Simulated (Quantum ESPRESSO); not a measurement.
**Collinear magnetic orders of InNi2SbO6 with Quantum ESPRESSO**

Aim: find out which collinear order of InNi2SbO6 costs least.

Method: PBE with U = 6 eV on Ni d (ortho-atomic projectors); plane waves with GBRV 1.5 PBE potentials, no spin-orbit coupling, in Quantum ESPRESSO 7.5.

**What experiment says.**

“Field-induced magnetic structures in the chiral polar antiferromagnet Ni2InSbO6” (2023, arxiv:2307.09082) quotes from earlier work for Ni2InSbO6, corundum-related ordered chiral polar structure (bulk crystal): moment (ordered Ni2+ moment in the helical phase) 1.89 μB [Literature value from earlier neutron diffraction; long-wavelength helical order …].

## (1) Starting point

It takes space group R3 (No. 146, trigonal). The conventional cell has a = 5.286 Å, b = 5.286 Å, c = 14.240 Å, α = 90.00°, β = 90.00°, γ = 120.00°. In has 6 O at 2.13 to 2.29 Å nearest. Nearest to Ni lie 6 O at 2.05 to 2.15 Å. Nearest to Ni lie 6 O at 2.08 to 2.16 Å. Sb has 6 O at 2.00 to 2.06 Å nearest. Nearest to O lie 1 Sb at 2.00 Å and 2 Ni at 2.08 to 2.15 Å and 1 In at 2.29 Å. Nearest to O lie 2 Ni at 2.05 to 2.16 Å and 1 Sb at 2.06 Å and 1 In at 2.13 Å. Farther neighbours and most contacts between anions are not listed.

The cell comes from Materials Project 2023-11-01, a database of computed structures, and need not be the stable phase.

## (2) Run 1, typed as ferro ++

The signs are those of the starting moments on the seeded atoms, the atoms that are given a moment.

Input file pw.in:

```
&CONTROL
  calculation = 'scf'
  prefix = 'pwscf'
  outdir = './tmp'
  pseudo_dir = './pseudo'
  disk_io = 'nowf'
/
&SYSTEM
  ibrav = 0
  celldm(1) = 8
  nat = 10
  ntyp = 4
  ecutwfc = 40
  ecutrho = 280
  nbnd = 66
  occupations = 'smearing'
  smearing = 'fd'
  degauss = 0.00367493
  nspin = 2
  starting_magnetization(1) = 0
  starting_magnetization(2) = 0.1111
  starting_magnetization(3) = 0
  starting_magnetization(4) = 0
/
&ELECTRONS
  conv_thr = 2d-08
  electron_maxstep = 150
  mixing_beta = 0.3
/
ATOMIC_SPECIES
In    114.8180 in_pbe_v1.4.uspp.F.UPF
Ni     58.6934 ni_pbe_v1.4.uspp.F.UPF
Sb    121.7600 sb_pbe_v1.4.uspp.F.UPF
O      15.9990 o_pbe_v1.2.uspp.F.UPF
CELL_PARAMETERS alat
   0.6243546544384    0.3604713278128    1.1212377622045
  -0.6243546544384    0.3604713278128    1.1212377622045
   0.0000000000000   -0.7209426556257    1.1212377622045
ATOMIC_POSITIONS crystal
In      0.2056830000    0.2056830000    0.2056830000
Ni      0.9983680000    0.9983680000    0.9983680000
Ni      0.4931743300    0.4931743300    0.4931743300
Sb      0.6959510000    0.6959510000    0.6959510000
O       0.7864580000    0.0838620000    0.4128670000
O       0.0838620000    0.4128670000    0.7864580000
O       0.4128670000    0.7864580000    0.0838620000
O       0.3021400000    0.8828500000    0.6150450000
O       0.8828500000    0.6150450000    0.3021400000
O       0.6150450000    0.3021400000    0.8828500000
K_POINTS automatic
6 6 6 0 0 0
HUBBARD {ortho-atomic}
U Ni-3d 6.0000
```

On the command line:

```sh
$ OMP_NUM_THREADS=1 mpirun -n 4 pw.x -nk 4 -in pw.in > pw.out
```

The log of the run:

```text
Program PWSCF v.7.5 starts

     Message from routine setup:
     using ibrav=0 with symmetry is DISCOURAGED, use correct ibrav instead

     K-points division:     npool     =       4
     Subspace diagonalization in iterative solution of the eigenvalue problem:

     G-vector sticks info
     --------------------
     sticks:   dense  smooth     PW     G-vecs:    dense   smooth      PW
     Sum        2109    1197    359                61349    26491    4387

     Using Slab Decomposition

     bravais-lattice index     =            0
     lattice parameter (alat)  =       8.0000  a.u.
     unit-cell volume          =     775.2129 (a.u.)^3
     number of atoms/cell      =           10
     number of atomic types    =            4
     number of electrons       =       100.00
     number of Kohn-Sham states=           66
     kinetic-energy cutoff     =      40.0000  Ry
     charge density cutoff     =     280.0000  Ry
     scf convergence threshold =      2.0E-08
     mixing beta               =       0.3000
     number of iterations used =            8  plain     mixing
     Exchange-correlation= SLA  PW   PBE  PBE
                           (   1   4   3   4   0   0   0)
     Hubbard projectors: ortho-atomic
     Hubbard parameters of DFT+U (Dudarev formulation) in eV:
     U(Ni-3d) =  6.0000

     Internal variables: lda_plus_u =T, lda_plus_u_kind = 0

     Internal variables: orbital_resolved =F, hub_pot_fix =F, apply_U = F

     celldm(1)=   8.000000  celldm(2)=   0.000000  celldm(3)=   0.000000
     celldm(4)=   0.000000  celldm(5)=   0.000000  celldm(6)=   0.000000

     crystal axes: (cart. coord. in units of alat)
               a(1) = (   0.624355   0.360471   1.121238 )
               a(2) = (  -0.624355   0.360471   1.121238 )
               a(3) = (   0.000000  -0.720943   1.121238 )

     reciprocal axes: (cart. coord. in units 2 pi/alat)
               b(1) = (  0.800827  0.462358  0.297290 )
               b(2) = ( -0.800827  0.462358  0.297290 )
               b(3) = (  0.000000 -0.924715  0.297290 )

     PseudoPot. # 1 for In read from file:
     in_pbe_v1.4.uspp.F.UPF
     Pseudo is Ultrasoft + core correction, Zval = 13.0
     Generated by new atomic code, or converted to UPF format
     Using radial grid of  889 points,  6 beta functions with:
                l(1) =   0
                l(2) =   0
                l(3) =   1
                l(4) =   1
                l(5) =   2
                l(6) =   2
     Q(r) pseudized with  6 coefficients,  rinner =    1.400   1.400   1.400
                                                       1.400   1.400

     PseudoPot. # 2 for Ni read from file:
     ni_pbe_v1.4.uspp.F.UPF
     Pseudo is Ultrasoft + core correction, Zval = 18.0
     Generated by new atomic code, or converted to UPF format
     Using radial grid of  865 points,  6 beta functions with:
                l(1) =   0
                l(2) =   0
                l(3) =   1
                l(4) =   1
                l(5) =   2
                l(6) =   2
     Q(r) pseudized with 10 coefficients,  rinner =    0.980   0.980   0.980
                                                       0.980   0.980

     PseudoPot. # 3 for Sb read from file:
     sb_pbe_v1.4.uspp.F.UPF
     Pseudo is Ultrasoft + core correction, Zval = 15.0
     Generated by new atomic code, or converted to UPF format
     Using radial grid of  891 points,  6 beta functions with:
                l(1) =   0
                l(2) =   0
                l(3) =   1
                l(4) =   1
                l(5) =   2
                l(6) =   2
     Q(r) pseudized with  8 coefficients,  rinner =    1.350   1.350   1.350
                                                       1.350   1.350

     PseudoPot. # 4 for O  read from file:
     o_pbe_v1.2.uspp.F.UPF
     Pseudo is Ultrasoft + core correction, Zval =  6.0
     Generated by new atomic code, or converted to UPF format
     Using radial grid of  737 points,  5 beta functions with:
                l(1) =   0
                l(2) =   0
                l(3) =   1
                l(4) =   1
                l(5) =   2
     Q(r) pseudized with  8 coefficients,  rinner =    0.900   0.900   0.900
                                                       0.900   0.900

     atomic species   valence    mass     pseudopotential
     In               13.00   114.81800     In( 1.00)
     Ni               18.00    58.69340     Ni( 1.00)
     Sb               15.00   121.76000     Sb( 1.00)
     O                 6.00    15.99900     O ( 1.00)

     Starting magnetic structure
     atomic species   magnetization
     In              0.000
     Ni              0.111
     Sb              0.000
     O               0.000

      3 Sym. Ops. (no inversion) found

   Cartesian axes

     site n.     atom                  positions (alat units)
         1        In     tau(   1) = (   0.0000000  -0.0000000   0.6918586  )
         2        Ni     tau(   2) = (   0.0000000  -0.0000000   3.3582237  )
         3        Ni     tau(   3) = (   0.0000000  -0.0000000   1.6588970  )
         4        Sb     tau(   4) = (  -0.0000000  -0.0000000   2.3409796  )
         5        O      tau(   5) = (   0.4386691   0.0160720   1.4387577  )
         6        O      tau(   6) = (  -0.2054158  -0.3879346   1.4387577  )
         7        O      tau(   7) = (  -0.2332533   0.3718626   1.4387577  )
         8        O      tau(   8) = (  -0.3625690  -0.0162573   2.0182672  )
         9        O      tau(   9) = (   0.1672053   0.3221226   2.0182672  )
        10        O      tau(  10) = (   0.1953637  -0.3058653   2.0182672  )

     number of k points=    40  Fermi-Dirac smearing, width (Ry)=  0.0037
                       cart. coord. in units 2pi/alat
        k(    1) = (   0.0000000   0.0000000   0.0000000), wk =   0.0046296
        k(    2) = (   0.0000000  -0.1541192   0.0495484), wk =   0.0277778
        k(    3) = (   0.0000000  -0.3082384   0.0990968), wk =   0.0277778
        k(    4) = (  -0.0000000   0.4623576  -0.1486452), wk =   0.0138889
        k(    5) = (  -0.1334711  -0.0770596   0.0990968), wk =   0.0277778
        [... 35 further k-points ...]

     Dense  grid:    61349 G-vectors     FFT dimensions: (  60,  60,  60)

     Smooth grid:    26491 G-vectors     FFT dimensions: (  45,  45,  45)

     Check: negative core charge=   -0.000007
     Generating pointlists ...
     new r_m :   0.2073 (alat units)  1.6584 (a.u.) for type    1
     new r_m :   0.1999 (alat units)  1.5992 (a.u.) for type    2
     new r_m :   0.1953 (alat units)  1.5627 (a.u.) for type    3
     new r_m :   0.1953 (alat units)  1.5627 (a.u.) for type    4

     Initial potential from superposition of free atoms

     starting charge      93.5000, renormalised to     100.0000

     STARTING HUBBARD OCCUPATIONS:

     =================== HUBBARD OCCUPATIONS ===================
     ------------------------ ATOM    2 ------------------------
     Tr[ns(  2)] (up, down, total) =   5.00000  3.00000  8.00000
     Atomic magnetic moment for atom   2 =   2.00000
     [... lines left out ...]
     ------------------------ ATOM    3 ------------------------
     Tr[ns(  3)] (up, down, total) =   5.00000  3.00000  8.00000
     Atomic magnetic moment for atom   3 =   2.00000
     [... lines left out ...]
     Number of occupied Hubbard levels =   16.0000

     Atomic wfc used for Hubbard projectors are orthogonalized

     Starting wfcs are   68 randomized atomic wfcs

     Self-consistent Calculation

     iteration #  1     ecut=    40.00 Ry     beta= 0.30
     Davidson diagonalization with overlap
     ethr =  1.00E-02,  avg # of iterations =  4.1

     =================== HUBBARD OCCUPATIONS ===================
     ------------------------ ATOM    2 ------------------------
     Tr[ns(  2)] (up, down, total) =   2.64630  0.24249  2.88878
     Atomic magnetic moment for atom   2 =   2.40381
     [... lines left out ...]
     ------------------------ ATOM    3 ------------------------
     Tr[ns(  3)] (up, down, total) =   2.92293  0.27451  3.19744
     Atomic magnetic moment for atom   3 =   2.64842
     [... lines left out ...]
     Number of occupied Hubbard levels =    6.0862

     total energy              =   -1176.27926775 Ry
     estimated scf accuracy    <      65.03985774 Ry

     total magnetization       =     5.70 Bohr mag/cell
     absolute magnetization    =     5.97 Bohr mag/cell

     iteration #  2     ecut=    40.00 Ry     beta= 0.30
     Davidson diagonalization with overlap
     ethr =  1.00E-02,  avg # of iterations =  3.0

     total energy              =   -1196.40790154 Ry
     estimated scf accuracy    <      39.05724761 Ry

     total magnetization       =     0.12 Bohr mag/cell
     absolute magnetization    =     0.41 Bohr mag/cell

     iteration #  3     ecut=    40.00 Ry     beta= 0.30
     Davidson diagonalization with overlap
     ethr =  1.00E-02,  avg # of iterations =  2.0

     total energy              =   -1196.46571013 Ry
     estimated scf accuracy    <       8.82891775 Ry

     total magnetization       =     1.61 Bohr mag/cell
     absolute magnetization    =     1.61 Bohr mag/cell

     [... further iterations left out ...]

     iteration # 21     ecut=    40.00 Ry     beta= 0.30
     Davidson diagonalization with overlap
     ethr =  1.76E-10,  avg # of iterations =  1.0

     total energy              =   -1198.54723332 Ry
     estimated scf accuracy    <       0.00000013 Ry

     total magnetization       =     4.00 Bohr mag/cell
     absolute magnetization    =     4.07 Bohr mag/cell

     iteration # 22     ecut=    40.00 Ry     beta= 0.30
     Davidson diagonalization with overlap
     ethr =  1.26E-10,  avg # of iterations =  1.3

     total energy              =   -1198.54723354 Ry
     estimated scf accuracy    <       0.00000008 Ry

     total magnetization       =     4.00 Bohr mag/cell
     absolute magnetization    =     4.07 Bohr mag/cell

     iteration # 23     ecut=    40.00 Ry     beta= 0.30
     Davidson diagonalization with overlap
     ethr =  7.56E-11,  avg # of iterations =  2.0

     total energy              =   -1198.54723381 Ry
     estimated scf accuracy    <       0.00000004 Ry

     total magnetization       =     4.00 Bohr mag/cell
     absolute magnetization    =     4.07 Bohr mag/cell

     iteration # 24     ecut=    40.00 Ry     beta= 0.30
     Davidson diagonalization with overlap
     ethr =  3.57E-11,  avg # of iterations =  2.0

     Magnetic moment per site  (integrated on atomic sphere of radius R)
     atom   1 (R=0.207)  charge=  9.3123  magn=  0.0003
     atom   2 (R=0.200)  charge= 15.5128  magn=  1.7159
     atom   3 (R=0.200)  charge= 15.4985  magn=  1.7193
     atom   4 (R=0.195)  charge= 10.0946  magn=  0.0008
     atom   5 (R=0.195)  charge=  5.5036  magn=  0.0672
     atom   6 (R=0.195)  charge=  5.5036  magn=  0.0672
     atom   7 (R=0.195)  charge=  5.5036  magn=  0.0672
     atom   8 (R=0.195)  charge=  5.5225  magn=  0.0728
     atom   9 (R=0.195)  charge=  5.5225  magn=  0.0728
     atom  10 (R=0.195)  charge=  5.5225  magn=  0.0728

     End of self-consistent calculation

     =================== HUBBARD OCCUPATIONS ===================
     ------------------------ ATOM    2 ------------------------
     Tr[ns(  2)] (up, down, total) =   4.97917  3.23212  8.21130
     Atomic magnetic moment for atom   2 =   1.74705
     [... lines left out ...]
     ------------------------ ATOM    3 ------------------------
     Tr[ns(  3)] (up, down, total) =   4.97958  3.22322  8.20280
     Atomic magnetic moment for atom   3 =   1.75636
     [... lines left out ...]
     Number of occupied Hubbard levels =   16.4141

     [... lines left out ...]
     the Fermi energy is    10.5245 ev

!    total energy              =   -1198.54723417 Ry
     estimated scf accuracy    <       0.00000001 Ry
     smearing contrib. (-TS)   =      -0.00000002 Ry
     internal energy E=F+TS    =   -1198.54723414 Ry

     The total energy is F=E-TS. E is the sum of the following terms:
     one-electron contribution =    -672.13991827 Ry
     hartree contribution      =     400.30428138 Ry
     xc contribution           =    -197.23895230 Ry
     ewald contribution        =    -729.59168876 Ry
     Hubbard energy            =       0.11904381 Ry

     total magnetization       =     4.00 Bohr mag/cell
     absolute magnetization    =     4.07 Bohr mag/cell

     convergence has been achieved in  24 iterations

=------------------------------------------------------------------------------=
   JOB DONE.
=------------------------------------------------------------------------------=
```

Wall time 3.8 min (4 MPI ranks of Intel Xeon Platinum 8488C (Sapphire Rapids), shared host); peak memory 0.93 GiB.

Spin moment in the atom's sphere by atom:

```tsv
atom	spin moment in the atom's sphere (μB)
In1	0.00
Ni2	1.72
Ni3	1.72
Sb4	0.00
O5	0.07
O6	0.07
O7	0.07
O8	0.07
O9	0.07
O10	0.07
```

Numbers from this step:

| Quantity | Value |
| --- | --- |
| smearing term TS | 3.23e-7 eV |
| magnetization | 4 μB |
| absolute magnetization | 4.071 μB |
| final state | ferromagnetic |

Spin density in the ac plane of the conventional cell at fractional y = 0.000, with atoms of In and Ni and Sb and O within 0.2 Å of it.

Ten even steps from '0' (0.0 e/Å³) to '9' (3.8 e/Å³), each cell a mean:
```
430000000000001
000000000000000
000000000000000
000000000000000
000000000000000
000000000000000
000000000000000
000000000000000
000000000000000
000000000000000
000000000000000
930000000000007
100000000000013
000000000000000
000000000000000
000000000000000
000000000000000
000000000000000
000000000000000
000000000000000
000000000000000
000000000000000
000000000000000
810000000000017
```
Columns run along a (5.3 Å), rows up along c (14.2 Å), edges of the conventional cell, whose origin can differ from the input's. Atoms in or near the plane, at fractional coordinates: In at (0.00, 0.79), Ni at (0.00, 0.00), Ni at (0.00, 0.51), Sb at (0.00, 0.30), O at (0.35, 0.24), O at (0.31, 0.91), O at (0.34, 0.57), O at (0.65, 0.73), O at (0.72, 0.40).

Valence density in the ac plane of the conventional cell at fractional y = 0.000, with atoms of In and Ni and Sb and O within 0.2 Å of it. It is the smooth field of the valence electrons, not physical close to the nuclei.

Ten steps, logarithmic in the rise over the least value, from '0' (0 e/Å³) to '9' (33 e/Å³), each cell a mean:
```
852111100000147
112455310000011
012466410000000
421222100000023
763100001111246
652000013542246
210000024653111
000000012321000
000011110000000
001245421000000
531356521000024
972122210000159
852000000011137
110000001355311
110000002466421
531000001233234
863111100001257
642355420000135
111356420000001
000122210000000
000000001110000
000000013443100
421000013564213
972000001232149
```
Columns run along a (5.3 Å), rows up along c (14.2 Å), edges of the conventional cell, whose origin can differ from the input's. Atoms in or near the plane, at fractional coordinates: In at (0.00, 0.79), Ni at (0.00, 0.00), Ni at (0.00, 0.51), Sb at (0.00, 0.30), O at (0.35, 0.24), O at (0.31, 0.91), O at (0.34, 0.57), O at (0.65, 0.73), O at (0.72, 0.40).

[end of part 1 of 3]

[Logs and program files are shortened in this print: banners, set-up blocks, solver, clock and traceback lines can be left out without a mark of their own.]

[Logs are printed without paths, hosts, clocks, repeated set-up lines and the standing remarks that a program may print on its own settings, such as how far it seeks lower states.]

[Hosts, paths, dates, database ids (printed as entryN), source tags and the programs' standing remarks are cut or masked in the printed files.]

[Where a cell is said to come from a database of computed structures, the database is the Materials Project.]
